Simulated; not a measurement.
# H_P in BP (F-43m), charge −1

One charge state (−1) of a hydrogen on a lattice site in BP (F-43m), run in a cell of 54 host atoms with 1 P taken out and 1 H put in.

Method: plane-wave PAW DFT, r2SCAN; relaxation and single points of a defect supercell at fixed charge in a uniform background.

## Step 1: The starting structure

The cell holds 54 atoms: 27 B, 26 P and 1 H. Cell: a = 9.623 Å, b = 9.623 Å, c = 9.623 Å, α = 60.0°, β = 60.0°, γ = 60.0°. It derives from BP (space group F-43m). Nearest the centre at fractional (0.250, 0.583, 0.583): H10 at 0.00 Å, B35 at 1.96 Å, B17 at 1.96 Å, B29 at 1.96 Å, B33 at 1.96 Å, P16 at 3.21 Å, P22 at 3.21 Å, P6 at 3.21 Å. The cell carries charge −1.

As a file:

```xyz
54
Lattice="0.0000 6.8048 6.8048 6.8048 0.0000 6.8048 6.8048 6.8048 0.0000" Properties=species:S:1:pos:R:3 pbc="T T T"
B     0.0000    0.0000    0.0000
P     3.4024    3.4024    3.4024
B     2.2683    2.2683    0.0000
P     5.6707    5.6707    3.4024
B     4.5365    4.5365    0.0000
P     7.9389    7.9389    3.4024
B     2.2683    0.0000    2.2683
P     5.6707    3.4024    5.6707
B     4.5365    2.2683    2.2683
H     7.9389    5.6707    5.6707
B     6.8048    4.5365    2.2683
P    10.2072    7.9389    5.6707
B     4.5365    0.0000    4.5365
P     7.9389    3.4024    7.9389
B     6.8048    2.2683    4.5365
P    10.2072    5.6707    7.9389
B     9.0731    4.5365    4.5365
P    12.4755    7.9389    7.9389
B     0.0000    2.2683    2.2683
P     3.4024    5.6707    5.6707
B     2.2683    4.5365    2.2683
P     5.6707    7.9389    5.6707
B     4.5365    6.8048    2.2683
P     7.9389   10.2072    5.6707
B     2.2683    2.2683    4.5365
P     5.6707    5.6707    7.9389
B     4.5365    4.5365    4.5365
P     7.9389    7.9389    7.9389
B     6.8048    6.8048    4.5365
P    10.2072   10.2072    7.9389
B     4.5365    2.2683    6.8048
P     7.9389    5.6707   10.2072
B     6.8048    4.5365    6.8048
P    10.2072    7.9389   10.2072
B     9.0731    6.8048    6.8048
P    12.4755   10.2072   10.2072
B     0.0000    4.5365    4.5365
P     3.4024    7.9389    7.9389
B     2.2683    6.8048    4.5365
P     5.6707   10.2072    7.9389
B     4.5365    9.0731    4.5365
P     7.9389   12.4755    7.9389
B     2.2683    4.5365    6.8048
P     5.6707    7.9389   10.2072
B     4.5365    6.8048    6.8048
P     7.9389   10.2072   10.2072
B     6.8048    9.0731    6.8048
P    10.2072   12.4755   10.2072
B     4.5365    4.5365    9.0731
P     7.9389    7.9389   12.4755
B     6.8048    6.8048    9.0731
P    10.2072   10.2072   12.4755
B     9.0731    9.0731    9.0731
P    12.4755   12.4755   12.4755
```

The host's dielectric constants go in as inputs: 9.31 for the electrons alone, 9.42 with the ions, computed on the host (DFPT, PBEsol, on the r2SCAN cell), and a cell off the functional's own equilibrium shifts the ionic part.

The cell's shortest repeat is 9.6 Å.

The run is spin-polarised, with the moment locked to 1 μB.

## Step 2: Relaxation, r2SCAN

Each atom starts 0.05 Å or so off its site in a random direction: a symmetric start keeps its symmetry, and would miss off-centre moves and Jahn–Teller distortions. Forces are taken on a 2×2×2 shifted mesh. The cell holds 1 electron more than the neutral one, with a uniform background that keeps it neutral on the whole. The electron count is odd, so at least one spin is unpaired; this run locks the moment at 1 μB.

qm1_M1.relax/input.yaml

```yaml
crystal:
  lattice:
    - [0.0, 2.26826757, 2.26826757]
    - [2.26826757, 0.0, 2.26826757]
    - [2.26826757, 2.26826757, 0.0]
  atoms:
    - { symbol: B, position: [0.0, 0.0, 0.0] }
    - { symbol: P, position: [0.75, 0.75, 0.75] }
  supercell: [3, 3, 3]
  defects: [{ substitution: { at: 9, symbol: H } }]
total_charge: -1
basis:
  ecutwfc: 500
  xc_grid: 2
hamiltonian:
  xc: r2scan
kpoints:
  mp_grid: { grid: [2, 2, 2], shift: [0.5, 0.5, 0.5] }
magnetization:
  spin_polarized: true
  initial_magnetization: 1
  spin_locking: { lock_magnetization: hard }
scf:
  occupations: { method: fixed }
  max_iter: 100
output:
  forces: true
  charged_corrections: { epsilon: 9.31, static_epsilon: 9.42 }
relax:
  f_tol: 0.02
  max_steps: 80
  random_displacement: { amplitude: 0.05, seed: 3557 }
checkpoint:
  write: "../qm1_M1.relax.run"
  compress: false
  write_wavefunctions: true
  write_every: 100000
```

On the command line:

```bash
$ dft run input.yaml --threads 4 --pin off --max-ram 7536MiB --backend cpu --events-out ev --progress --plain --runs-dir out
```

Numbers of over 12 decimals in the logs are rounded to 6 here.

What it wrote:

```text
[... repeated set-up lines and file paths are left out, and long positions are rounded to six places ...]
Warning: This run holds its total moment fixed (magnetization.spin_locking.lock_magnetization: hard) and mixes its density by anderson or broyden (scf.mixing.algorithm, typed or taken by auto). [...]
Engine: dft, aarch64-unknown-linux-gnu
Pseudopotentials: kind: paw
Pseudopotential: B, paw, valence charge 3, recommended cutoff 500 eV (meta_gga), B.paw
Pseudopotential: P, paw, valence charge 5, recommended cutoff 500 eV (meta_gga), P.paw
Pseudopotential: H, paw, valence charge 1, recommended cutoff 500 eV (meta_gga), H.paw
Functional definition: r2SCAN
  parameter k0 = 0.174
  parameter k1 = 0.065
  parameter a1 = 4.9479
  exchange = r2scan_x(k0 = k0, k1 = k1, a1 = a1)
  correlation = r2scan_c
Crystal: 54 atoms, lattice volume = 630.197 Å³
Basis set: ecut = 500 eV, 16049 PW (Γ), exchange–correlation on 144×144×144 points (8 copies of the dense FFT grid, shifted against one another)
Bands: 161, of which v1, the nominal top of the filled ones, is band 107 counted from 1 (106 counted from 0)
Symmetry: 1 space group operations
k-points: 4 of 8 (time reversal used)
Non-local potential: B, projectors of the file, l = 0: 2, l = 1: 2, l = 2: 1
Non-local potential: P, projectors of the file, l = 0: 2, l = 1: 2, l = 2: 2
Non-local potential: H, projectors of the file, l = 0: 2, l = 1: 1
PAW form: soft (Blöchl's): semilocal exchange-correlation on the pseudo side does not see the compensation charge
PAW frozen core: B, regenerated for the run's functional (the file was generated under x = pbe(κ = 0.804, μ = 0.219515), c = pbe(β = 0.066725))
PAW frozen core: P, regenerated for the run's functional (the file was generated under x = pbe(κ = 0.804, μ = 0.219515), c = pbe(β = 0.066725))
PAW one-centre angular grid: B, 302 points (default); XC on 160 Gauss nodes
PAW one-centre angular grid: P, 302 points (default); XC on 160 Gauss nodes
PAW one-centre angular grid: H, 302 points (default); XC on 160 Gauss nodes
Starting moments: Σ|m| = 1 μB on 54 of 54 sites
Initial wavefunctions: pseudopotential atomic-orbital guess
Functional: x = r2scan, c = r2scan; τ floored in thin density (d = 2e-4 eV/Å³)
SCF iter   1: F=—  HF=-23998.722997 eV  |F-HF|=—  |Δ(HF+E_count)|=         —  Δρ=4.22e-2 (↑4.22e-2 ↓4.18e-2)  dr2=4.60e1  dr2_τ=1.34e0  dr2_m=4.85e-2  M=1.000 μB ∫|m|=1.007 μB  β_m=1.20  ethr=3.10e-3  ⟨swp⟩=5.0  Hψ=4552  notcnv=0  defer=415
preconditioner: auto → Resta (q_TF=auto, 2.277 Å⁻¹)  ε∞=4.5  [insulator: Δε(μ)=0.165 eV  Ē_g=11.548 eV  n_scr=136 (ndim 8)  ℏωp=21.6 eV  f_vac=0.000  ε∞_Penn≈4.5]
spin=Collinear: Resta preconditioning applied to the charge; magnetization (m = ρ↑ − ρ↓) channel mixes plain (no charge-response kernel on spin).
SCF iter   2: F=—  HF=-23992.505777 eV  |F-HF|=—  |Δ(HF+E_count)|=    6.22e0  Δρ=2.90e-2 (↑2.90e-2 ↓2.89e-2)  dr2=2.07e1  dr2_τ=3.75e-2  dr2_m=6.99e-3  M=1.000 μB ∫|m|=1.164 μB  β_m=1.20  ethr=3.10e-3  ⟨swp⟩=2.4  Hψ=2015  notcnv=0  defer=412  κ⁻¹=1.0e0(r=1)
SCF iter   3: F=—  HF=-23989.355947 eV  |F-HF|=—  |Δ(HF+E_count)|=    3.15e0  Δρ=1.02e-2 (↑1.02e-2 ↓1.01e-2)  dr2=2.32e0  dr2_τ=9.35e-3  dr2_m=4.71e-3  M=1.000 μB ∫|m|=1.614 μB  β_m=1.20  ethr=3.10e-3  ⟨swp⟩=2.4  Hψ=1860  notcnv=0  defer=416  κ⁻¹=5.7e-2(r=2)
SCF iter   4: F=—  HF=-23989.328418 eV  |F-HF|=—  |Δ(HF+E_count)|=   2.75e-2  Δρ=5.28e-3 (↑5.28e-3 ↓5.05e-3)  dr2=6.70e-1  dr2_τ=1.98e-3  dr2_m=4.74e-3  M=1.000 μB ∫|m|=1.844 μB  β_m=1.20  ethr=1.09e-3  ⟨swp⟩=3.2  Hψ=1560  notcnv=0  defer=418  κ⁻¹=9.5e-3(r=3)
SCF iter   5: F=—  HF=-23989.353332 eV  |F-HF|=—  |Δ(HF+E_count)|=   2.49e-2  Δρ=1.52e-3 (↑1.52e-3 ↓1.34e-3)  dr2=5.22e-2  dr2_τ=5.99e-4  dr2_m=2.73e-3  M=1.000 μB ∫|m|=2.188 μB  β_m=1.20  ethr=3.15e-4  ⟨swp⟩=3.9  Hψ=1741  notcnv=0  defer=419  κ⁻¹=1.7e-3(r=4)
SCF iter   6: F=—  HF=-23989.370747 eV  |F-HF|=—  |Δ(HF+E_count)|=   1.74e-2  Δρ=1.01e-3 (↑1.01e-3 ↓9.37e-4)  dr2=2.21e-2  dr2_τ=2.69e-4  dr2_m=7.33e-4  M=1.000 μB ∫|m|=2.303 μB  β_m=1.20  ethr=2.45e-5  ⟨swp⟩=3.5  Hψ=1878  notcnv=0  defer=419  κ⁻¹=4.3e-4(r=5)
SCF iter   7: F=—  HF=-23989.376167 eV  |F-HF|=—  |Δ(HF+E_count)|=   5.42e-3  Δρ=4.87e-4 (↑4.73e-4 ↓4.87e-4)  dr2=3.38e-3  dr2_τ=6.43e-5  dr2_m=5.64e-5  M=1.000 μB ∫|m|=2.427 μB  β_m=1.20  ethr=1.04e-5  ⟨swp⟩=4.0  Hψ=1792  notcnv=0  defer=420  κ⁻¹=3.8e-5(r=6)
SCF iter   8: F=—  HF=-23989.377795 eV  |F-HF|=—  |Δ(HF+E_count)|=   1.63e-3  Δρ=2.64e-4 (↑2.64e-4 ↓2.52e-4)  dr2=8.92e-4  dr2_τ=1.80e-5  dr2_m=2.94e-5  M=1.000 μB ∫|m|=2.414 μB  β_m=1.20  ethr=1.58e-6  ⟨swp⟩=2.8  Hψ=1906  notcnv=0  defer=420  κ⁻¹=1.7e-5(r=7)
SCF iter   9: F=—  HF=-23989.378566 eV  |F-HF|=—  |Δ(HF+E_count)|=   7.72e-4  Δρ=8.26e-5 (↑7.77e-5 ↓8.26e-5)  dr2=1.72e-4  dr2_τ=1.21e-6  dr2_m=2.25e-6  M=1.000 μB ∫|m|=2.389 μB  β_m=1.20  ethr=4.19e-7  ⟨swp⟩=3.0  Hψ=1776  notcnv=0  defer=420  κ⁻¹=3.4e-6(r=8)
SCF iter  10: F=—  HF=-23989.378588 eV  |F-HF|=—  |Δ(HF+E_count)|=   2.15e-5  Δρ=3.91e-5 (↑3.91e-5 ↓3.02e-5)  dr2=2.44e-5  dr2_τ=2.17e-7  dr2_m=1.69e-6  M=1.000 μB ∫|m|=2.386 μB  β_m=1.20  ethr=8.08e-8  ⟨swp⟩=2.8  Hψ=1584  notcnv=0  defer=420  κ⁻¹=1.6e-6(r=8)
SCF iter  11: F=—  HF=-23989.378601 eV  |F-HF|=—  |Δ(HF+E_count)|=   1.29e-5  Δρ=1.75e-5 (↑1.54e-5 ↓1.75e-5)  dr2=4.61e-6  dr2_τ=4.47e-8  dr2_m=3.38e-7  M=1.000 μB ∫|m|=2.386 μB  β_m=1.20  ethr=4.69e-9  ⟨swp⟩=5.5  Hψ=3518  notcnv=0  κ⁻¹=2.2e-6(r=8)
SCF iter  12: F=-23989.378605 eV  HF=-23989.378604 eV  |F-HF|=1.26e-6  |Δ(HF+E_count)|=   3.36e-6  Δρ=1.03e-5 (↑8.82e-6 ↓1.03e-5)  dr2=1.45e-6  dr2_τ=1.76e-8  dr2_m=8.92e-8  M=1.000 μB ∫|m|=2.387 μB  ethr=2.16e-9  ⟨swp⟩=4.5  Hψ=3030  notcnv=0
SCF 1 converged in 12 iterations: F = -23989.378605 eV  dr2 = 1.45e-6
  greatest PAW one-centre occupation: 0.776 electrons in one spin orbital (limit 2), on the P atom at site 37 (counted from 0), in its partial waves of l = 0
relax step   1: F+E_penalty+E_count = -23989.37860523 eV  Δ(F+E_penalty+E_count) = +0.000e0 eV  max|allowed force component| = 1.754e0 eV/Å  Δτ_max = 0.0000 Å  (12 SCF iters, dr2 threshold 1.00e-5 eV, accepted)
[... the SCF cycles and remarks between the steps are left out from here to the last step ...]
relax step   2: F+E_penalty+E_count = -23990.77868425 eV  Δ(F+E_penalty+E_count) = -1.400e0 eV  max|allowed force component| = 9.622e-1 eV/Å  Δτ_max = 0.1949 Å  (7 SCF iters, dr2 threshold 1.00e-4 eV, accepted)
relax step   3: F+E_penalty+E_count = -23991.38343779 eV  Δ(F+E_penalty+E_count) = -6.048e-1 eV  max|allowed force component| = 5.308e-1 eV/Å  Δτ_max = 0.1951 Å  (7 SCF iters, dr2 threshold 5.79e-5 eV, accepted)
relax step   4: F+E_penalty+E_count = -23991.74291700 eV  Δ(F+E_penalty+E_count) = -3.595e-1 eV  max|allowed force component| = 1.539e0 eV/Å  Δτ_max = 0.1902 Å  (7 SCF iters, dr2 threshold 8.47e-5 eV, accepted)
relax step   5: F+E_penalty+E_count = -23992.30468285 eV  Δ(F+E_penalty+E_count) = -5.618e-1 eV  max|allowed force component| = 1.815e0 eV/Å  Δτ_max = 0.1948 Å  (7 SCF iters, dr2 threshold 1.00e-4 eV, accepted)
relax step   6: F+E_penalty+E_count = -23992.62395682 eV  Δ(F+E_penalty+E_count) = -3.193e-1 eV  max|allowed force component| = 6.695e-1 eV/Å  Δτ_max = 0.1948 Å  (7 SCF iters, dr2 threshold 1.00e-4 eV, accepted)
relax step   7: F+E_penalty+E_count = -23992.73409360 eV  Δ(F+E_penalty+E_count) = -1.101e-1 eV  max|allowed force component| = 1.750e-1 eV/Å  Δτ_max = 0.1845 Å  (7 SCF iters, dr2 threshold 6.10e-5 eV, accepted)
relax step   8: F+E_penalty+E_count = -23992.74175031 eV  Δ(F+E_penalty+E_count) = -7.657e-3 eV  max|allowed force component| = 6.552e-2 eV/Å  Δτ_max = 0.0570 Å  (7 SCF iters, dr2 threshold 2.09e-6 eV, accepted)
relax step   9: F+E_penalty+E_count = -23992.74311997 eV  Δ(F+E_penalty+E_count) = -1.370e-3 eV  max|allowed force component| = 5.410e-2 eV/Å  Δτ_max = 0.0222 Å  (9 SCF iters, accepted)
relax step  10: F+E_penalty+E_count = -23992.74361201 eV  Δ(F+E_penalty+E_count) = -4.920e-4 eV  max|allowed force component| = 3.075e-3 eV/Å  Δτ_max = 0.0075 Å  (7 SCF iters, dr2 threshold 4.10e-7 eV, accepted)
iter 1 solved again at ethr=1.55e-11 eV; its pass at ethr=3.10e-3 eV (dr2=3.31e-8 eV) is discarded
SCF iter   1: F=—  HF=-23992.743612 eV  |F-HF|=—  |Δ(HF+E_count)|=         —  Δρ=1.32e-6 (↑1.32e-6 ↓1.29e-6)  dr2=3.31e-8  dr2_τ=2.09e-10  dr2_m=2.10e-10  M=1.000 μB ∫|m|=2.728 μB  β_m=1.20  ethr=1.55e-11  ⟨swp⟩=1.0  Hψ=3040  notcnv=0  defer=420
SCF iter   2: F=-23992.743612 eV  HF=-23992.743612 eV  |F-HF|=8.59e-9  |Δ(HF+E_count)|=   6.49e-9  Δρ=9.81e-7 (↑9.81e-7 ↓9.74e-7)  dr2=1.84e-8  dr2_τ=1.01e-10  dr2_m=9.03e-12  M=1.000 μB ∫|m|=2.728 μB  ethr=1.55e-11  ⟨swp⟩=3.0  Hψ=2186  notcnv=0
SCF 11 converged in 2 iterations: F = -23992.743612 eV  dr2 = 1.84e-8
relax step  11: F+E_penalty+E_count = -23992.74361201 eV  Δ(F+E_penalty+E_count) = -3.231e-9 eV  max|allowed force component| = 3.071e-3 eV/Å  Δτ_max = 0.0000 Å  (2 SCF iters, accepted)
NSCF: frozen V_eff on 4 k-points
the band table was solved once a step of the walk had ended and its energy, with any forces and stress, was formed, with the checks that follow a solve (7589 applications of the Hamiltonian). They found nothing against the state; [...]
iter 1 solved again at ethr=8.63e-12 eV; its pass at ethr=3.10e-3 eV (dr2=1.84e-8 eV) is discarded
SCF iter   1: F=—  HF=-23992.743612 eV  |F-HF|=—  |Δ(HF+E_count)|=         —  Δρ=9.80e-7 (↑9.80e-7 ↓9.72e-7)  dr2=1.83e-8  dr2_τ=1.01e-10  dr2_m=9.52e-12  M=1.000 μB ∫|m|=2.728 μB  β_m=1.20  ethr=8.63e-12  ⟨swp⟩=1.0  Hψ=3600  notcnv=0
SCF iter   2: F=-23992.743612 eV  HF=-23992.743612 eV  |F-HF|=5.82e-9  |Δ(HF+E_count)|=   4.15e-9  Δρ=7.46e-7 (↑7.46e-7 ↓7.44e-7)  dr2=1.07e-8  dr2_τ=5.70e-11  dr2_m=1.18e-12  M=1.000 μB ∫|m|=2.728 μB  ethr=8.61e-12  ⟨swp⟩=3.0  Hψ=2184  notcnv=0
SCF 12 converged in 2 iterations: F = -23992.743612 eV  dr2 = 1.07e-8
NSCF: frozen V_eff on 4 k-points
the band table was solved once a step of the walk had ended and its energy, with any forces and stress, was formed, with the checks that follow a solve (4724 applications of the Hamiltonian). They found nothing against the state; [...]
SCF converged after 2 iterations
Stability not checked: this state was not tested for a lower state beside it, because the mixer in use, unlike msr1, does not test its closes by its own steps (another_mixer; see scf.mixing.algorithm and scf.lower_state_search)
Magnetization: 1.0000 μB (107.0000 up, 106.0000 down)
Absolute magnetization: 2.7372 μB (∫|ρ↑−ρ↓|, with the PAW one-centre terms)
Spin contamination: 0.6826 ħ² per cell (⟨S²⟩ above its minimum at these occupations)
Per-site moments (μB) at R_I (Å): [(0.0030079, 0.810680), (1.2416150084410726e-5, 0.811136), (0.000584715, 0.808800), [... 51 left out ...]
Free energy (F): -23992.743612 eV
Harris-Foulkes:  -23992.743612 eV  (|F-HF|=5.82e-9)
Internal energy: -23992.743612 eV  (E = F + TS)
E sigma→0 (E₀):  -23992.743612 eV
Fermi energy:    10.055285 (↑ 10.055285, ↓ 9.266225) eV
--- Per-component energies (eV) ---
  E_band       = 449.254006
  E_kinetic    = 3237.015546
  E_local      = -1961.159741  (includes V_loc(G=0)·N_el)
  E_nonlocal   = 1165.474438
  E_hartree    = 517.386578
  E_xc         = -2417.957582
  E_vxc        = -2878.206634  (∫ρ·V_xc dr)
  E_paw        = -17133.170805  (= ΣΔE_a)
  E_vpaw       = -280.255369  (= ΣTr[D̂ρ^β])
  E_aug_tail   = -0.000497  (compensation charges beyond the density's cutoff)
  E_vtau       = 131.613383  (kinetic-family band-sum trace: ∫τ·v_τ [+ j·A + Jᵃ·Aᵃ] dr)
  E_ewald      = -7397.471717
  E_core_change = -2.859832  (= ΣΔE_core)
  E_smearing   = -0.000000  (= −TS)
  E_closure    = 0.000000  (closes the sum)
  E_deformation_potential = -15.920448  (in the stress; not in F)
  Σ components = -23992.743612   (vs F -23992.743612, Δ=0.00e0)
--- Forces (eV/Å), atoms counted from 1 ---
  atom   1  B      0.00005394    -0.00053426     0.00057951
  atom   2  P     -0.00031177     0.00048634    -0.00066752
  [... 7 atoms left out ...]
  atom  10  H      0.00067198     0.00120785     0.00116821
  [... 1 atom left out ...]
  atom  12  P     -0.00155052    -0.00161678    -0.00228203
  [... 3 atoms left out ...]
  atom  16  P     -0.00010112     0.00054804     0.00162368
  atom  17  B     -0.00281285     0.00170375     0.00109592
  [... 10 atoms left out ...]
  atom  28  P      0.00031468     0.00000559     0.00174178
  atom  29  B      0.00178676    -0.00261506     0.00033072
  [... 3 atoms left out ...]
  atom  33  B      0.00005923    -0.00027978    -0.00087153
  [... 1 atom left out ...]
  atom  35  B      0.00105437     0.00009606    -0.00143668
  [... 12 atoms left out ...]
  atom  48  P      0.00013750     0.00114365    -0.00123291
  [... 3 atoms left out ...]
  atom  52  P      0.00305109    -0.00214336     0.00190310
  [... 2 atoms left out ...]
  max |Σ_I F_I| component: 3.43e-3 eV/Å
--- Charged-cell corrections in eV (Makov–Payne, q = -1.000 e, ε = 9.420) ---
  F (periodic)     = -23992.743612  (uncorrected; the corrections below are reported, never added to it)
  E_corr1          = +0.257485  (monopole, q²α_M/2εL)
  F Makov-Payne    = -23992.486127  (F + E_corr1; no measured alignment; for a localised charge, not one spread in a band: unchecked)
  no potential alignment in this run, which stands beside a crystal: run the host's input off dft write-host-input, and read the two finished runs by dft place-levels (neither reads a slab, a wire or a sheet, whose cell leaves a vacuum)
--- Band table (eV; the first three rows and the last of 8) ---
  k-point 0 ↑: bands = ["-7.2267", "-6.2055", "-5.5932", "-5.5810", [... 153 left out ...] "15.4832", "15.4916", "15.7185", "15.7640"]
  k-point 1 ↑: bands = ["-6.8925", "-6.5404", "-6.2031", "-5.9099", [... 153 left out ...] "15.3034", "15.4222", "15.5512", "15.5766"]
  [... further k-points left out ...]
--- Relaxed structure (11 steps of the walk, 11 accepted, 0 SCFs on fresh bases) ---
  F+E_penalty+E_count = -23992.74361201 eV   max|allowed force component| = 3.071e-3 eV/Å
  atoms:
    - { symbol: B, position: [-0.000925, -0.000184, 0.000534] }
    - { symbol: P, position: [0.249118, 0.248819, 0.250343] }
    [... 7 atoms left out ...]
    - { symbol: H, position: [0.282088, 0.616138, 0.622954] }
    [... 1 atom left out ...]
    - { symbol: P, position: [0.249794, 0.583799, 0.917043] }
    [... 3 atoms left out ...]
    - { symbol: P, position: [0.249667, 0.914623, 0.585361] }
    - { symbol: B, position: [-0.022071, 0.673956, 0.672419] }
    [... 10 atoms left out ...]
    - { symbol: P, position: [0.580612, 0.583672, 0.585360] }
    - { symbol: B, position: [0.339948, 0.311958, 0.672409] }
    [... 3 atoms left out ...]
    - { symbol: B, position: [0.336889, 0.670890, 0.315966] }
    [... 1 atom left out ...]
    - { symbol: B, position: [0.333844, 0.667851, 0.670859] }
    [... 12 atoms left out ...]
    - { symbol: P, position: [0.918216, 0.583522, 0.914033] }
    [... 3 atoms left out ...]
    - { symbol: P, position: [0.916914, 0.914674, 0.583884] }
    [... 2 atoms left out ...]
```

Run time: 7.7 min. Hardware: 4 threads of Arm Neoverse V2, shared host; peak memory 3.5 GiB.

The steps of the relaxation:

```tsv
step	energy less that of the first step (eV)	largest force component (eV/Å)
1	0.0000	1.7545
2	-1.4001	0.9622
3	-2.0048	0.5308
4	-2.3643	1.5387
5	-2.9261	1.8146
6	-3.2454	0.6695
7	-3.3555	0.1750
8	-3.3631	0.0655
9	-3.3645	0.0541
10	-3.3650	0.0031
11	-3.3650	0.0031
```

The atoms that moved most (Å, from the sites as typed, ahead of the random displacement, the mean shift of all atoms taken out):

```tsv
atom	dx	dy	dz	length
H10	0.483	0.483	0.444	0.815
B17	0.079	-0.116	-0.098	0.171
B29	-0.116	0.079	-0.098	0.171
B33	-0.099	-0.099	0.056	0.151
B35	0.027	0.027	0.014	0.041
P14	-0.009	0.010	-0.031	0.034
P26	0.010	-0.009	-0.031	0.034
P6	-0.013	-0.026	0.015	0.033
```

The largest force component ends at 0.0031 eV/Å, within the tolerance of 0.02 eV/Å. The energy fell by 3.37 eV, counted from the randomly displaced start.

Neighbours of H10 at the end:

```tsv
atom	distance (Å)
B35	1.190
B17	2.519
B29	2.519
B33	2.539
P12	2.557
P16	2.580
P28	2.580
P48	3.259
P6	3.259
P52	3.300
P22	3.300
P14	3.312
P26	3.312
```

Among the atoms that came to bonding distance: B35–H10 1.19 Å (from 1.96).

[end of part 1 of 2]

[Logs are printed without paths, hosts, clocks, repeated set-up lines and the standing remarks that a program may print on its own settings, such as how far it seeks lower states.]

[Hosts, paths, dates, database ids (printed as entryN), source tags and the programs' standing remarks are cut or masked in the printed files.]

[A defect's name tells the site on which it was built; relaxed atoms can leave that site.]

[For some hosts the program warned that the k-mesh of the response run may be too coarse for force constants and the static dielectric constant; such warnings are not shown here.]
